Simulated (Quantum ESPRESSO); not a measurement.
**Grüneisen parameters and expansion of ZrO2 (P2_1/c)**

Wanted: mode Grüneisen parameters of ZrO2 and a free-energy fit over volumes.

Main program and level: Quantum ESPRESSO 7.5; DFT PBE, scalar-relativistic, plane waves, GBRV ultrasoft pseudopotentials.

**1. Starting point**

The structure is monoclinic, space group P2_1/c (No. 14). Conventional cell: a = 5.149 Å, b = 5.202 Å, c = 5.323 Å, α = 90.00°, β = 99.16°, γ = 90.00°. Nearest to Zr lie 7 O at 2.05 to 2.27 Å. Nearest to O lie 4 Zr at 2.15 to 2.27 Å. Nearest to O lie 3 Zr at 2.05 to 2.16 Å. Farther neighbours and most contacts between anions are not listed.

**2. A first coarse run**

Before spending time, one coarse run tells the gap and the pressure of the starting cell.

probe.in reads:

```
 &control
    calculation='scf',
    prefix='x',
    outdir='./tmp',
    pseudo_dir='./pseudo',
    tprnfor=.true.,
    tstress=.true.,
    verbosity='high',
 /
 &system
    ibrav=0,
    nat=12,
    ntyp=2,
    ecutwfc=45.0,
    ecutrho=270.0,
    occupations='smearing',
    smearing='gaussian',
    degauss=0.01,
 /
 &electrons
    conv_thr=1.0d-07,
    mixing_beta=0.7,
    electron_maxstep=100,
 /
ATOMIC_SPECIES
 Zr     91.2240  Zr.upf
 O      15.9990  O.upf
CELL_PARAMETERS angstrom
     5.148700000    0.000000000    0.000000000
     0.000000000    5.202300000    0.000000000
    -0.847761804    0.000000000    5.255158754
ATOMIC_POSITIONS crystal
 Zr     0.276200000   0.039700000   0.209000000
 Zr     0.723800000   0.539700000   0.291000000
 Zr     0.723800000   0.960300000   0.791000000
 Zr     0.276200000   0.460300000   0.709000000
 O      0.449000000   0.755900000   0.479200000
 O      0.551000000   0.255900000   0.020800000
 O      0.551000000   0.244100000   0.520800000
 O      0.449000000   0.744100000   0.979200000
 O      0.069400000   0.331500000   0.346300000
 O      0.930600000   0.831500000   0.153700000
 O      0.930600000   0.668500000   0.653700000
 O      0.069400000   0.168500000   0.846300000
K_POINTS automatic
 4 4 4 0 0 0
```

On the command line:

```bash
OMP_NUM_THREADS=1 mpirun -n 8 pw.x -nk 8 -in probe.in > probe.out
```

Log:

```text
Program PWSCF v.7.5

     This program is part of the open-source Quantum ESPRESSO suite
     for quantum simulation of materials; please cite
         "P. Giannozzi et al., J. Phys.:Condens. Matter 21 395502 (2009);
         "P. Giannozzi et al., J. Phys.:Condens. Matter 29 465901 (2017);
         "P. Giannozzi et al., J. Chem. Phys. 152 154105 (2020);
     in publications or presentations arising from this work. More details at

     Message from routine setup:
     using ibrav=0 with symmetry is DISCOURAGED, use correct ibrav instead

     G-vector sticks info
     --------------------
     sticks:   dense  smooth     PW     G-vecs:    dense   smooth      PW
     Sum        2053    1365    405                71151    38777    6225

     Using Slab Decomposition

     bravais-lattice index     =            0
     lattice parameter (alat)  =       9.7296  a.u.
     unit-cell volume          =     949.8946 (a.u.)^3
     number of atoms/cell      =           12
     number of atomic types    =            2
     number of electrons       =        96.00
     number of Kohn-Sham states=           58
     kinetic-energy cutoff     =      45.0000  Ry
     charge density cutoff     =     270.0000  Ry
     scf convergence threshold =      1.0E-07
     mixing beta               =       0.7000
     number of iterations used =            8  plain     mixing
     Exchange-correlation= SLA  PW   PBE  PBE
                           (   1   4   3   4   0   0   0)

     celldm(1)=   9.729633  celldm(2)=   0.000000  celldm(3)=   0.000000
     celldm(4)=   0.000000  celldm(5)=   0.000000  celldm(6)=   0.000000

     crystal axes: (cart. coord. in units of alat)
               a(1) = (   1.000000   0.000000   0.000000 )
               a(2) = (   0.000000   1.010410   0.000000 )
               a(3) = (  -0.164656   0.000000   1.020677 )

     reciprocal axes: (cart. coord. in units 2 pi/alat)
               b(1) = (  1.000000 -0.000000  0.161320 )
               b(2) = (  0.000000  0.989697 -0.000000 )
               b(3) = (  0.000000  0.000000  0.979742 )

     PseudoPot. # 1 for Zr read from file:
     ./pseudo/Zr.upf
     Pseudo is Ultrasoft + core correction, Zval = 12.0
     Using radial grid of  887 points,  6 beta functions with:
                l(1) =   0
                l(2) =   0
                l(3) =   1
                l(4) =   1
                l(5) =   2
                l(6) =   2
     Q(r) pseudized with  6 coefficients,  rinner =    1.200   1.200   1.200
                                                       1.200   1.200

     PseudoPot. # 2 for O  read from file:
     ./pseudo/O.upf
     Pseudo is Ultrasoft + core correction, Zval =  6.0
     Using radial grid of  737 points,  5 beta functions with:
                l(1) =   0
                l(2) =   0
                l(3) =   1
                l(4) =   1
                l(5) =   2
     Q(r) pseudized with  8 coefficients,  rinner =    0.900   0.900   0.900
                                                       0.900   0.900

     atomic species   valence    mass     pseudopotential
     Zr               12.00    91.22400     Zr( 1.00)
     O                 6.00    15.99900     O ( 1.00)

      4 Sym. Ops., with inversion, found ( 2 have fractional translation)

                                    s                        frac. trans.

      isym =  1     identity

 cryst.   s( 1) = (     1          0          0      )
                  (     0          1          0      )
                  (     0          0          1      )

 cart.    s( 1) = (  1.0000000  0.0000000 -0.0000000 )
                  (  0.0000000  1.0000000  0.0000000 )
                  (  0.0000000  0.0000000  1.0000000 )

      isym =  2     180 deg rotation - cart. axis [0,1,0]

 cryst.   s( 2) = (    -1          0          0      )    f =(  0.0000000 )
                  (     0          1          0      )       ( -0.5000000 )
                  (     0          0         -1      )       (  0.5000000 )

 cart.    s( 2) = ( -1.0000000  0.0000000  0.0000000 )    f =( -0.0823278 )
                  (  0.0000000  1.0000000  0.0000000 )       ( -0.5052052 )
                  (  0.0000000  0.0000000 -1.0000000 )       (  0.5103384 )

      isym =  3     inversion

 cryst.   s( 3) = (    -1          0          0      )
                  (     0         -1          0      )
                  (     0          0         -1      )

 cart.    s( 3) = ( -1.0000000  0.0000000  0.0000000 )
                  (  0.0000000 -1.0000000  0.0000000 )
                  (  0.0000000  0.0000000 -1.0000000 )

      isym =  4     inv. 180 deg rotation - cart. axis [0,1,0]

 cryst.   s( 4) = (     1          0          0      )    f =(  0.0000000 )
                  (     0         -1          0      )       (  0.5000000 )
                  (     0          0          1      )       ( -0.5000000 )

 cart.    s( 4) = (  1.0000000  0.0000000 -0.0000000 )    f =(  0.0823278 )
                  (  0.0000000 -1.0000000  0.0000000 )       (  0.5052052 )
                  (  0.0000000  0.0000000  1.0000000 )       ( -0.5103384 )

   Cartesian axes

     site n.     atom                  positions (alat units)
         1        Zr     tau(   1) = (   0.2417870   0.0401133   0.2133215  )
         2        Zr     tau(   2) = (   0.6758852   0.5453185   0.2970170  )
         3        Zr     tau(   3) = (   0.5935575   0.9702971   0.8073554  )
         4        Zr     tau(   4) = (   0.1594592   0.4650919   0.7236599  )
         5        O      tau(   5) = (   0.3700971   0.7637692   0.4891083  )
         6        O      tau(   6) = (   0.5475752   0.2585640   0.0212301  )
         7        O      tau(   7) = (   0.4652474   0.2466412   0.5315685  )
         8        O      tau(   8) = (   0.2877693   0.7518464   0.9994467  )
         9        O      tau(   9) = (   0.0123798   0.3349510   0.3534604  )
        10        O      tau(  10) = (   0.9052924   0.8401562   0.1568780  )
        11        O      tau(  11) = (   0.8229647   0.6754593   0.6672164  )
        12        O      tau(  12) = (  -0.0699480   0.1702542   0.8637988  )

   Crystallographic axes

     site n.     atom                  positions (cryst. coord.)
         1        Zr     tau(   1) = (  0.2762000  0.0397000  0.2090000  )
         2        Zr     tau(   2) = (  0.7238000  0.5397000  0.2910000  )
         3        Zr     tau(   3) = (  0.7238000  0.9603000  0.7910000  )
         4        Zr     tau(   4) = (  0.2762000  0.4603000  0.7090000  )
         5        O      tau(   5) = (  0.4490000  0.7559000  0.4792000  )
[...]
k = 0.2500-0.4948 0.2853 (  4838 PWs)   bands (ev):

[...]
k = 0.2500-0.4948-0.4495 (  4840 PWs)   bands (ev):

[...]
k = 0.2500-0.4948-0.2046 (  4840 PWs)   bands (ev):

[...]
k =-0.5000 0.0000-0.0807 (  4838 PWs)   bands (ev):

[...]
k =-0.5000 0.0000 0.1643 (  4844 PWs)   bands (ev):

[...]
occupation numbers
[...]
k =-0.5000 0.0000-0.5705 (  4854 PWs)   bands (ev):

[...]
occupation numbers
[...]
k =-0.5000 0.2474-0.0807 (  4836 PWs)   bands (ev):

[...]
occupation numbers
[...]
k =-0.5000 0.2474 0.1643 (  4836 PWs)   bands (ev):

[...]
occupation numbers
[...]
k =-0.5000 0.2474-0.5705 (  4842 PWs)   bands (ev):

[...]
16.5668  16.5668

     occupation numbers
[...]
0.0000   0.0000

          k =-0.5000-0.4948-0.0807 (  4832 PWs)   bands (ev):

[...]
16.4208  16.4208

     occupation numbers
[...]
0.0000   0.0000

          k =-0.5000-0.4948 0.1643 (  4816 PWs)   bands (ev):

[...]
16.5105  16.5105

     occupation numbers
[...]
0.0000   0.0000

          k =-0.5000-0.4948-0.5705 (  4824 PWs)   bands (ev):

[...]
14.7237  14.7237  15.2519  15.2519  15.6621  15.6621  15.9534  15.9534
    16.7807  16.8423

     occupation numbers
     1.0000   1.0000   1.0000   1.0000   1.0000   1.0000   1.0000   1.0000
     1.0000   1.0000   1.0000   1.0000   1.0000   1.0000   1.0000   1.0000
     1.0000   1.0000   1.0000   1.0000   1.0000   1.0000   1.0000   1.0000
     1.0000   1.0000   1.0000   1.0000   1.0000   1.0000   1.0000   1.0000
     1.0000   1.0000   1.0000   1.0000   1.0000   1.0000   1.0000   1.0000
     1.0000   1.0000   1.0000   1.0000   1.0000   1.0000   1.0000   1.0000
     0.0000   0.0000   0.0000   0.0000   0.0000   0.0000   0.0000   0.0000
     0.0000   0.0000

     the Fermi energy is    11.3298 ev

!    total energy              =    -656.86825104 Ry
     estimated scf accuracy    <       0.00000002 Ry
     smearing contrib. (-TS)   =      -0.00000000 Ry
     internal energy E=F+TS    =    -656.86825104 Ry

     The total energy is F=E-TS. E is the sum of the following terms:
     one-electron contribution =    -132.83543843 Ry
     hartree contribution      =     123.38908048 Ry
     xc contribution           =    -130.34494388 Ry
     ewald contribution        =    -517.07694920 Ry

     convergence has been achieved in  11 iterations

     negative rho (up, down):  2.568E-01 0.000E+00

     Forces acting on atoms (cartesian axes, Ry/au):

     atom    1 type  1   force =     0.00023588    0.00433893    0.00329401
     atom    2 type  1   force =    -0.00023588    0.00433893   -0.00329401
     atom    3 type  1   force =    -0.00023588   -0.00433893   -0.00329401
     atom    4 type  1   force =     0.00023588   -0.00433893    0.00329401
     atom    5 type  2   force =    -0.00134800    0.00434222   -0.00126828
     atom    6 type  2   force =     0.00134800    0.00434222    0.00126828
     atom    7 type  2   force =     0.00134800   -0.00434222    0.00126828
     atom    8 type  2   force =    -0.00134800   -0.00434222   -0.00126828
     atom    9 type  2   force =    -0.00199238   -0.00044004   -0.00303553
     atom   10 type  2   force =     0.00199238   -0.00044004    0.00303553
     atom   11 type  2   force =     0.00199238    0.00044004    0.00303553
     atom   12 type  2   force =    -0.00199238    0.00044004   -0.00303553
     The non-local contrib.  to forces
     atom    1 type  1   force =    -0.00079023   -0.00117153   -0.01768022
     atom    2 type  1   force =     0.00079023   -0.00117153    0.01768022
     atom    3 type  1   force =     0.00079023    0.00117153    0.01768022
     atom    4 type  1   force =    -0.00079023    0.00117153   -0.01768022
[...]
The ionic contribution  to forces
[...]
The local contribution  to forces
[...]
The core correction contribution to forces
[...]
The Hubbard contrib.    to forces
[...]
The SCF correction term to forces
[...]
atom    5 type  2   force =    -0.00002223   -0.00000014    0.00000024
     atom    6 type  2   force =     0.00002223   -0.00000014   -0.00000024
     atom    7 type  2   force =     0.00002223    0.00000014   -0.00000024
     atom    8 type  2   force =    -0.00002223    0.00000014    0.00000024
     atom    9 type  2   force =    -0.00001377   -0.00000016   -0.00001212
     atom   10 type  2   force =     0.00001377   -0.00000016    0.00001212
     atom   11 type  2   force =     0.00001377    0.00000016    0.00001212
     atom   12 type  2   force =    -0.00001377    0.00000016   -0.00001212

     Total force =     0.016173     Total SCF correction =     0.000093

     Computing stress (Cartesian axis) and pressure

     negative rho (up, down):  2.568E-01 0.000E+00
          total   stress  (Ry/bohr**3)                   (kbar)     P=       49.40
   0.00032748   0.00000000  -0.00002269           48.17        0.00       -3.34
   0.00000000   0.00036055   0.00000000            0.00       53.04        0.00
  -0.00002269   0.00000000   0.00031937           -3.34        0.00       46.98

     kinetic stress (kbar)  23819.10      0.00     15.31
                                0.00  23855.46      0.00
                               15.31      0.00  23817.32

     local   stress (kbar)  -7694.78      0.00  -4217.66
                                0.00  -7592.54      0.00
                            -4217.66      0.00  -8461.18

     nonloc. stress (kbar)  10414.07      0.00     -4.70
                                0.00  10423.49      0.00
                               -4.70      0.00  10448.24

     hartree stress (kbar)   6246.65      0.00   1501.66
                                0.00   6186.51     -0.00
                             1501.66     -0.00   6675.44

     exc-cor stress (kbar)  -1724.00      0.00      5.12
                                0.00  -1723.06     -0.00
                                5.12     -0.00  -1726.50

     corecor stress (kbar)  -4245.95      0.00     -0.18
                                0.00  -4246.33     -0.00
                               -0.18     -0.00  -4246.81

     ewald   stress (kbar) -26766.91     -0.00   2697.10
                               -0.00 -26850.49     -0.00
                             2697.10     -0.00 -26459.53

     hubbard stress (kbar)      0.00      0.00      0.00
                                0.00      0.00      0.00
                                0.00      0.00      0.00

     DFT-D   stress (kbar)      0.00      0.00      0.00
[...]
XDM     stress (kbar)      0.00      0.00      0.00
[...]
dft-nl  stress (kbar)      0.00      0.00      0.00
                                0.00      0.00      0.00
                                0.00      0.00      0.00

     TS-vdW  stress (kbar)      0.00      0.00      0.00
                                0.00      0.00      0.00
                                0.00      0.00      0.00

     MDB     stress (kbar)      0.00      0.00      0.00
                                0.00      0.00      0.00
                                0.00      0.00      0.00

     3D-RISM stress (kbar)      0.00      0.00      0.00
                                0.00      0.00      0.00
                                0.00      0.00      0.00

     Writing all to output data dir ./tmp/x.save/ :
     XML data file, charge density, pseudopotentials, collected wavefunctions

   JOB DONE.
```

Elapsed: 36 s, on 8 MPI ranks of Arm Neoverse V1, shared host; 4.7 min of CPU time.

A gap read on the k-mesh alone can miss the band edges.

This step gave:

```yaml
volume_per_atom: 11.73 Å³
pressure: 4.940 GPa
gap_on_the_k_mesh: 3.679 eV
```

Force by atom:

```
atom  x (eV/Å)  y (eV/Å)  z (eV/Å)   size
 Zr1     0.006     0.112     0.085  0.140
 Zr2    -0.006     0.112    -0.085  0.140
 Zr3    -0.006    -0.112    -0.085  0.140
 Zr4     0.006    -0.112     0.085  0.140
  O5    -0.035     0.112    -0.033  0.121
  O6     0.035     0.112     0.033  0.121
  O7     0.035    -0.112     0.033  0.121
  O8    -0.035    -0.112    -0.033  0.121
  O9    -0.051    -0.011    -0.078  0.094
 O10     0.051    -0.011     0.078  0.094
 O11     0.051     0.011     0.078  0.094
 O12    -0.051     0.011    -0.078  0.094
```

The start is under 4.9 GPa at this level and looks like an insulator or semiconductor on this mesh.

(Part 1 of 8 ends here.)

[Logs are printed without paths, hosts, clocks, repeated set-up lines and the standing remarks that a program may print on its own settings, such as how far it seeks lower states.]

[Hosts, paths, dates, database ids (printed as entryN), source tags and the programs' standing remarks are cut or masked in the printed files.]

[A step with changed settings may run another functional than the one named; its input shows which.]

[Of the runs on displaced cells, only some may be shown.]
